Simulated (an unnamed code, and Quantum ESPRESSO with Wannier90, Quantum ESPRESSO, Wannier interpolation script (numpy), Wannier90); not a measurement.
**TePb in the unnamed code and in Quantum ESPRESSO with Wannier90**

Aim: run one cell of TePb through two programs and see how far the Hall conductivities agree.

Method: PBE, plane waves, spinors with spin–orbit coupling; Wannier interpolation on the unnamed code's states, and Quantum ESPRESSO with Wannier90.

## 1. The structure

Symmetry: Fm-3m, No. 225, cubic system. The conventional cell has a = 6.462 Å, b = 6.462 Å, c = 6.462 Å, α = 90.00°, β = 90.00°, γ = 90.00°. Te has 6 Pb at 3.23 Å nearest. Pb has 6 Te at 3.23 Å nearest. Farther neighbours and most contacts between anions are not listed.

The cell is taken from the Crystallography Open Database. 

## 2. SCF on spinors, the unnamed code

A spin Hall current needs spin–orbit coupling here, so the states are spinors from the start. The run fixes the density and the energy scale for the windows of the Wannier step. A path through the zone is solved too, as a test for the model.

input.yaml reads:

```yaml
crystal:
  lattice:
    - [0.0, 3.231, 3.231]
    - [3.231, 0.0, 3.231]
    - [3.231, 3.231, 0.0]
  atoms:
    - { symbol: Te, position: [0.5, 0.5, 0.5] }
    - { symbol: Pb, position: [0.0, 0.0, 0.0] }
kpoints:
  mp_grid: { grid: [6, 6, 6] }
  band_path:
    path:
      - [0.0, 0.0, 0.0]
      - [0.5, 0.0, 0.5]
      - [0.625, 0.25, 0.625]
      - [0.375, 0.375, 0.75]
      - [0.0, 0.0, 0.0]
      - [0.5, 0.5, 0.5]
    npoints: 15
scf:
  occupations: { method: fermi_dirac, width: 0.05 }
  n_extra_bands: 8
  max_iter: 120
hamiltonian:
  xc: pbe
  pseudopotentials: { kind: nc_fr }
magnetization:
  noncollinear: true
  spin_orbit: true
basis:
  ecutwfc: 870.0
output:
  write_bands: true
  eigenvalues: true
checkpoint:
  write: ck
```

Run with:

```bash
$ dft run input.yaml --threads 2 --pin off --max-ram 6144MiB --backend cpu --events-out ev --progress --plain --runs-dir out
```

Numbers of over 12 decimals in the logs are rounded to 6 here.

The log of the run:

```text
Warning: basis.ecutwfc = 870 eV is below the records' recommended 1088.45545 eV, and the density's cutoff is lower with it unless basis.ecutrho_ratio is high enough to keep the records' density cutoff: compare with a run at a higher cutoff
scf.n_extra_bands = 8 over 30 filled bands (N_el = 30.0): the run solves 38 bands
Engine: dft, aarch64-unknown-linux-gnu
Pseudopotentials: kind: nc_fr
[...]
k-point 0: bands = [... 26 lower, 7.9986, 7.9986, 7.9986, 7.9986, 11.6146, 11.6146, 13.7476, 13.7476, ... 4 higher]
  k-point 1: bands = [... 26 lower, 8.0517, 8.0517, 8.2783, 8.2783, 10.8805, 10.8805, 12.4599, 12.4599, ... 4 higher]
  k-point 2: bands = [... 26 lower, 8.2183, 8.2183, 8.7488, 8.7488, 9.7153, 9.7153, 10.9879, 10.9879, ... 4 higher]
  k-point 15: bands = [... 26 lower, 5.5770, 5.5770, 7.7602, 7.7602, 11.5982, 11.5982, 13.3948, 13.3948, ... 4 higher]
[key lines of the parts left out:]
SCF converged after 7 iterations
Magnetization: |M| = 0.0000 μB,  M = (+0.0000, +0.0000, +0.0000) μB
Free energy (F): -4761.756215 eV
Fermi energy:    9.082305 eV
```

It took 34 s on 2 threads of Arm Neoverse V2, shared host; peak memory 0.76 GiB; 68 s of CPU time.

Read from the output:

```yaml
fermi_energy: 9.082 eV
gap_the_smaller_of_mesh_and_path: 0.09 eV
```

The run, held to time reversal, converged; its Fermi energy lies at 9.08 eV on this program's zero.

The cutoff lies under the one recommended for these potentials, to save time; total energies need not be converged at it.

## 3. The Wannier set

Hall sums need up to millions of k-points, far too many to solve directly. Wannier functions carry the Hamiltonian from a coarse mesh to any point. States in the frozen window are kept exactly on the mesh, and the wide outer window gives the s and p orbitals states to project on.

Trial orbitals: Te 5s, Te 5p, Pb 6s and Pb 6p (16 spinor functions). The windows are counted from the Fermi energy of the run before: outer to 11.1 eV above it, frozen to 1.4 eV.

input.yaml, the sections that differ from step 2:

```yaml
kpoints:
  mp_grid: { grid: [6, 6, 6] }
checkpoint:
  read: ck
  post_process_only: true
output:
  wannier:
    kmesh: [4, 4, 4]
    projections:
      - { species: Te, l: s, shell: 5 }
      - { species: Te, l: p, shell: 5 }
      - { species: Pb, l: s, shell: 6 }
      - { species: Pb, l: p, shell: 6 }
    seedname: w
    disentanglement: { window: [-3.14, 20.17], frozen_window: [-3.14, 10.46] }
# crystal, scf, hamiltonian, magnetization, basis: as in step 2
```

The log of the run:

```text
[...]
Crystal: 2 atoms, lattice volume = 67.459 Å³
Basis set: ecut = 870 eV, 3839 PW (Γ)
Bands: 38, of which v1, the nominal top of the filled ones, is band 30 counted from 1 (29 counted from 0)
Symmetry: 48 space group operations + 48 with time reversal
[...]
k-points: 16 of 216
Projection manifold: j_resolved (fully-relativistic pseudo-atomic orbitals)
[...]
--- Band table (eV; the first three rows and the last of 16) ---
  k-point 0: bands = [... 26 lower, 7.9986, 7.9986, 7.9986, 7.9986, 11.6146, 11.6146, 13.7476, 13.7476, ... 4 higher]
  k-point 1: bands = [... 26 lower, 8.0517, 8.0517, 8.2783, 8.2783, 10.8805, 10.8805, 12.4599, 12.4599, ... 4 higher]
  k-point 2: bands = [... 26 lower, 8.2183, 8.2183, 8.7488, 8.7488, 9.7153, 9.7153, 10.9879, 10.9879, ... 4 higher]
  k-point 15: bands = [... 26 lower, 5.5770, 5.5770, 7.7602, 7.7602, 11.5982, 11.5982, 13.3948, 13.3948, ... 4 higher]
[key lines of the parts left out:]
Magnetization: |M| = 0.0000 μB,  M = (+0.0000, +0.0000, +0.0000) μB
Free energy (F): -4761.756215 eV
Fermi energy:    9.082305 eV
```

The job ended after 58 s (2 threads; peak memory 0.84 GiB; 1.9 min of CPU time).

The run warns that some states missed the solver's threshold; the test on the path below shows whether that reached the model.

The run wrote the overlaps, projections and energies for the next step.

## 4. Sums over the zone

The spin Berry curvature peaks sharply where spin–orbit coupling splits states near the Fermi energy, so the sum is repeated on finer meshes, and a temperature smooths the occupation step.

A script picks the subspace from the projections, lowers the spread by a short descent, and takes spin and orbital operators from the orthonormalised projections. Pairs of states closer than 0.02 eV are damped in the spin and orbital sums (the key broadening serves the optics alone). Meshes are rounded to multiples of the Wannier mesh, and the results are averaged over the point group, which imposes its zeros and equalities. The tops of the windows are set anew from the energies on the Wannier mesh. 

berry.in reads:

```
seed = w
model = projections
fermi_energy = 9.06920
temperature = 300
threads = 2
meshes = 28 28 28  56 56 56  84 84 84
reduce_mesh = true
outer_window = -3.14 17.11
frozen_window = -3.14 10.71
subspace_iterations = 15
spread_steps = 150
start = atomic
broadening = 0.2
bands_file = bands.tsv
path = 0 0 0  0.5 0 0.5  0.625 0.25 0.625  0.375 0.375 0.75  0 0 0  0.5 0.5 0.5
check_window = 1.55
```

Run with:

```bash
$ python berry.py berry.in
```

The log of the run:

```text
Wannier interpolation of Berry-phase quantities

 bands 50, functions 16, k-points 64 (4 4 4), neighbours 8
 states in the outer window: 16 to 26; frozen: 10 to 14
 subspace: Omega_I = 26.7360 A^2 after 8 iterations; least singular value of the projections 5.37e-01; spread descent 14 steps; share on the trial orbitals 0.9993
 total spread 38.0924 A^2
   n      centre (A)                     spread (A^2)
   1    3.2310    3.2310    3.2310     1.3815
   2    3.2310    3.2310    3.2310     1.3815
   3    3.2310    3.2310    3.2310     2.2777
   4    3.2310    3.2310    3.2310     2.2777
   5    3.2310    3.2310    3.2310     2.2777
   6    3.2310    3.2310    3.2310     2.2777
[...]
sums are averaged over 96 operations of the point group (48 with time reversal)

 bands on the path within 1.55 eV of the Fermi level: miss against the run's own, r.m.s. 19.5 meV, largest 71 meV (436 levels)
 model ready after 1 s

 anomalous Hall conductivity at the Fermi level (S/cm)
   mesh            T = 0: yz          zx          xy    |  T: yz          zx          xy       seconds   points summed
   28   28   28          0.0         0.0         0.0  |         0.0         0.0         0.0       6.4     21952
   56   56   56          0.0         0.0         0.0  |         0.0         0.0         0.0       2.1      6656
   84   84   84          0.0         0.0         0.0  |         0.0         0.0         0.0       5.5     18304
 mesh 28 28 28: spin Hall z:xy x:yz y:zx     154.4     154.4     154.4; orbital      58.5      58.5      58.5; Nernst   0.000   0.000   0.000
 mesh 56 56 56: spin Hall z:xy x:yz y:zx     172.8     172.8     172.8; orbital      45.5      45.5      45.5; Nernst   0.000   0.000   0.000
 mesh 84 84 84: spin Hall z:xy x:yz y:zx     161.6     161.6     161.6; orbital      53.4      53.4      53.4; Nernst   0.000   0.000   0.000
 largest part removed by the averaging on the shifted mesh 28 28 28 (noise of model and mesh): ahc 0, shc 5, ohc 14

 at the Fermi level, T = 300 K: states below 10.000, density of states 0.006 /eV a cell
[...]
plasma energies xx yy zz (eV):    0.171    0.171    0.171
[...]
spin Hall conductivity ((hbar/e) S/cm); rows current, columns field
   x         0.0        0.0        0.0
             0.0        0.0      161.6
             0.0     -161.6        0.0
   y         0.0        0.0     -161.6
             0.0        0.0        0.0
           161.6        0.0        0.0
   z         0.0      161.6        0.0
          -161.6        0.0        0.0
             0.0        0.0        0.0
 orbital (atom-centred) Hall conductivity ((hbar/e) S/cm); rows current, columns field
   x         0.0        0.0        0.0
             0.0        0.0       53.4
             0.0      -53.4        0.0
   y         0.0        0.0      -53.4
             0.0        0.0        0.0
            53.4        0.0        0.0
   z         0.0       53.4        0.0
           -53.4        0.0        0.0
             0.0        0.0        0.0
[...]
done after 15 s
```

The job ended after 15 s (2 threads; peak memory 0.15 GiB; 29 s of CPU time).

The model follows the run's bands within 1.55 eV of the Fermi energy to 20 meV r.m.s. and 71 meV at worst, inside the 50 and 400 meV that were set as limits.

On the meshes from coarse to fine the spin Hall component z:xy at 300 K reads 154, 173 and 162 (hbar/e) S/cm. The last step changes it by about 7 %.

T = 300 K, mesh [84, 84, 84]. Spin Hall conductivity, z:xy = x:yz = y:zx against shift of the Fermi energy, zero at the neutral filling:

| shift of the Fermi energy (eV) | spin Hall conductivity, z:xy = x:yz = y:zx ((hbar/e) S/cm) |
| --- | --- |
| -1.50 | 452 |
| -1.35 | 463 |
| -1.20 | 466 |
| -1.05 | 418 |
| -0.95 | 412 |
| -0.80 | 415 |
| -0.65 | 390 |
| -0.50 | 348 |
| -0.35 | 269 |
| -0.20 | 166 |
| -0.05 | 154 |
| 0.00 | 162 |
| 0.05 | 155 |
| 0.20 | 113 |
| 0.35 | 103 |
| 0.50 | 112 |
| 0.65 | 136 |
| 0.80 | 175 |
| 0.95 | 202 |
| 1.05 | 210 |
| 1.20 | 213 |
| 1.35 | 212 |
| 1.50 | 217 |

## 5. Self-consistent run, Quantum ESPRESSO

The second program starts from the same cell.

scf.in reads:

```
&control
  calculation = 'scf', prefix = 'w', outdir = './tmp', pseudo_dir = './pseudo'
/
&system
  ibrav = 0, nat = 2, ntyp = 2
  ecutwfc = 68
  occupations = 'smearing', smearing = 'fd', degauss = 0.003675
  nbnd = 39
  noncolin = .true., lspinorb = .true.
/
&electrons
  conv_thr = 1e-09, mixing_beta = 0.4, mixing_mode = 'plain', electron_maxstep = 100
/
CELL_PARAMETERS angstrom
 0.00000000 3.23100000 3.23100000
 3.23100000 0.00000000 3.23100000
 3.23100000 3.23100000 0.00000000
ATOMIC_SPECIES
 Te 1.0 Te.upf
 Pb 1.0 Pb.upf
ATOMIC_POSITIONS crystal
 Te 0.50000000 0.50000000 0.50000000
 Pb 0.00000000 0.00000000 0.00000000
K_POINTS automatic
 6 6 6 0 0 0
```

Run with:

```bash
$ OMP_NUM_THREADS=1 mpirun -n 2 pw.x -nk 2 -in scf.in > scf.out
```

The log of the run:

```text
[excerpt: banner, timings and solver notes left out]
Program PWSCF v.7.5 starts
     bravais-lattice index     =            0
     lattice parameter (alat)  =       8.6348  a.u.
     unit-cell volume          =     455.2369 (a.u.)^3
     number of atoms/cell      =            2
     number of atomic types    =            2
     number of electrons       =        30.00
     number of Kohn-Sham states=           39
[...]
Called by electrons:
     Called by c_bands:
     Called by *egterg:
     Called by h_psi:
     General routines
     Parallel routines
=------------------------------------------------------------------------------=
   JOB DONE.
=------------------------------------------------------------------------------=
=------------------------------------------------------------------------------=
   JOB DONE.
=------------------------------------------------------------------------------=
[key lines of the parts left out:]
!    total energy              =    -350.14382174 Ry
the Fermi energy is     9.0834 ev
convergence has been achieved in   8 iterations
```

This step gave:

```yaml
fermi_energy: 9.083 eV
```

The run, held to time reversal, converged; its Fermi energy lies at 9.08 eV on this program's zero.

## 6. Non-self-consistent run

This interface needs every point of a uniform mesh, without symmetry, and many empty states for the outer window.

nscf.in reads:

```
&control
  calculation = 'nscf', prefix = 'w', outdir = './tmp', pseudo_dir = './pseudo', verbosity = 'low'
/
&system
  ibrav = 0, nat = 2, ntyp = 2
  ecutwfc = 68
  occupations = 'smearing', smearing = 'fd', degauss = 0.003675
  nbnd = 46
  noncolin = .true., lspinorb = .true.
  nosym = .true., noinv = .true.
/
&electrons
  conv_thr = 1e-09, mixing_beta = 0.4, mixing_mode = 'plain', electron_maxstep = 100, diago_full_acc = .true.
/
CELL_PARAMETERS angstrom
 0.00000000 3.23100000 3.23100000
 3.23100000 0.00000000 3.23100000
 3.23100000 3.23100000 0.00000000
ATOMIC_SPECIES
 Te 1.0 Te.upf
 Pb 1.0 Pb.upf
ATOMIC_POSITIONS crystal
 Te 0.50000000 0.50000000 0.50000000
 Pb 0.00000000 0.00000000 0.00000000
K_POINTS crystal
64
 0.0000000000 0.0000000000 0.0000000000 0.01562500
 0.0000000000 0.0000000000 0.2500000000 0.01562500
 0.0000000000 0.0000000000 0.5000000000 0.01562500
 ... (the rest of the uniform mesh)
```

Run with:

```bash
$ OMP_NUM_THREADS=1 mpirun -n 2 pw.x -nk 2 -in nscf.in > nscf.out
```

The log of the run:

```text
[excerpt: banner, timings and solver notes left out]
[banner, memory and clock lines left out]
     bravais-lattice index     =            0
     lattice parameter (alat)  =       8.6348  a.u.
     unit-cell volume          =     455.2369 (a.u.)^3
     number of atoms/cell      =            2
     number of atomic types    =            2
     number of electrons       =        30.00
     number of Kohn-Sham states=           46
     kinetic-energy cutoff     =      68.0000  Ry
     charge density cutoff     =     272.0000  Ry
[...]
-26.6221 -26.6221  -9.0234  -9.0234  -9.0195  -9.0195  -6.4662  -6.4662
    -6.4542  -6.4542  -6.4451  -6.4451  -2.4815  -2.4815   2.0783   2.0783
     7.2689   7.2689   8.1228   8.1228   8.5207   8.5207  10.2805  10.2805
    11.6645  11.6645  11.9883  11.9883  15.0429  15.0429  15.9886  15.9886
    16.0093  16.0093  19.1820  19.1820  19.7307  19.7307
     the Fermi energy is     9.0704 ev
     (compare with:     9.0834 eV, computed in scf)
     XML data file, pseudopotentials, collected wavefunctions
```

## 7. Overlaps, projections and spin matrices

Overlaps between neighbouring points give spreads and the position operator; the spin matrices serve the spin current.

pw2wan.in reads:

```
&inputpp
  outdir = './tmp', prefix = 'w', seedname = 'w'
  write_mmn = .true., write_amn = .true., write_spn = .true., spn_formatted = .true.
/
```

Run with:

```bash
$ OMP_NUM_THREADS=1 mpirun -n 2 pw2wannier90.x -in pw2wan.in > pw2wannier90.out
```

The log of the run:

```text
[excerpt: banner, timings and solver notes left out]
[banner, memory and clock lines left out]
     Reading nscf_save data
     ./tmp/w.save/
     IMPORTANT: XC functional enforced from input :
     Exchange-correlation= PBE
                           (   1   4   3   4   0   0   0)
     Any further DFT definition will be discarded
     Please, verify this is what you really want
     Reading collected, re-writing distributed wavefunctions
      Spin CASE ( non-collinear )
  Wannier mode is: standalone
  -----------------
  *** Reading nnkp
  -----------------
[...]
0.707107    0.707107    0.707107  1  1  1    1.000000
[... cut ...]
  *** Compute  A projections
  Number of local k points =       64
  AMN calculated
  ---------------
  *** Compute  M
  ---------------
  Number of local k points =       64
  MMN calculated
  ------------------
  *** Compute  Spin
  ------------------
  Number of local k points =       64
  SPIN calculated
  *** Orbital terms are not computed
  *** SHC terms are not computed
  ----------------
  *** Write bands
  ----------------
  *** Plot info is not printed
  *** Parity info is not printed
  ------------
  *** Stop pp
  ------------
     Internal routines:
     Internal routines:
```

## 8. Wannier90

The subspace is chosen for smoothness across the zone with the frozen states kept; with no localisation steps the functions are the projections of the trial orbitals on that subspace.

w.win reads:

```
num_wann = 16
num_bands = 26
exclude_bands = 1-20
dis_win_max = 16.63
dis_froz_max = 10.71
dis_num_iter = 100
dis_conv_tol = 1e-7
dis_mix_ratio = 0.8
num_iter = 0
conv_tol = 1e-6
conv_window = 4
num_print_cycles = 50
guiding_centres = true
spinors = true
spn_formatted = true
write_u_matrices = true
begin projections
f=0.500000,0.500000,0.500000:s;p
f=0.000000,0.000000,0.000000:s;p
end projections
begin unit_cell_cart
ang
 0.00000000 3.23100000 3.23100000
 3.23100000 0.00000000 3.23100000
 3.23100000 3.23100000 0.00000000
end unit_cell_cart
begin atoms_frac
Te 0.50000000 0.50000000 0.50000000
Pb 0.00000000 0.00000000 0.00000000
end atoms_frac
mp_grid = 4 4 4
begin kpoints
 0.0000000000 0.0000000000 0.0000000000
 0.0000000000 0.0000000000 0.2500000000
 0.0000000000 0.0000000000 0.5000000000
 ... (the rest of the uniform mesh)
end kpoints
```

Run with:

```bash
$ OMP_NUM_THREADS=1 mpirun -n 2 wannier90.x w > wannier90.out
```

The log of the run:

```text
[excerpt: banners, tables of k-points and intermediate centres left out]
                                    SYSTEM
                                    ------
                              Lattice Vectors (Ang)
                    a_1     0.000000   3.231000   3.231000
                    a_2     3.231000   0.000000   3.231000
                    a_3     3.231000   3.231000   0.000000
                   Unit Cell Volume:      67.45915  (Ang^3)
                        Reciprocal-Space Vectors (Ang^-1)
                    b_1    -0.972328   0.972328   0.972328
[...]
 All done: wannier90 exiting
```

Read from the output:

```
gauge-invariant spread : 26.73 Å²
diagonal spread        : 0.001908 Å²
off-diagonal spread    : 11.60 Å²
total spread           : 38.33 Å²
```

Interpolated by postw90 (geninterp) along a path through the zone, the model misses the run's bands near the Fermi energy by 19 meV r.m.s. (103 meV at most).

(Part 1 of 2 ends here.)

[Logs and program files are shortened in this print: banners, set-up blocks, solver, clock and traceback lines can be left out without a mark of their own.]

[Logs are printed without paths, hosts, clocks, repeated set-up lines and the standing remarks that a program may print on its own settings, such as how far it seeks lower states.]

[Hosts, paths, dates, database ids (printed as entryN), source tags and the programs' standing remarks are cut or masked in the printed files.]

[Where a cell is said to come from a database of computed structures, the database is the Materials Project.]

[Lattice constants of own cells that a recipe calls measured were typed without a cited source.]
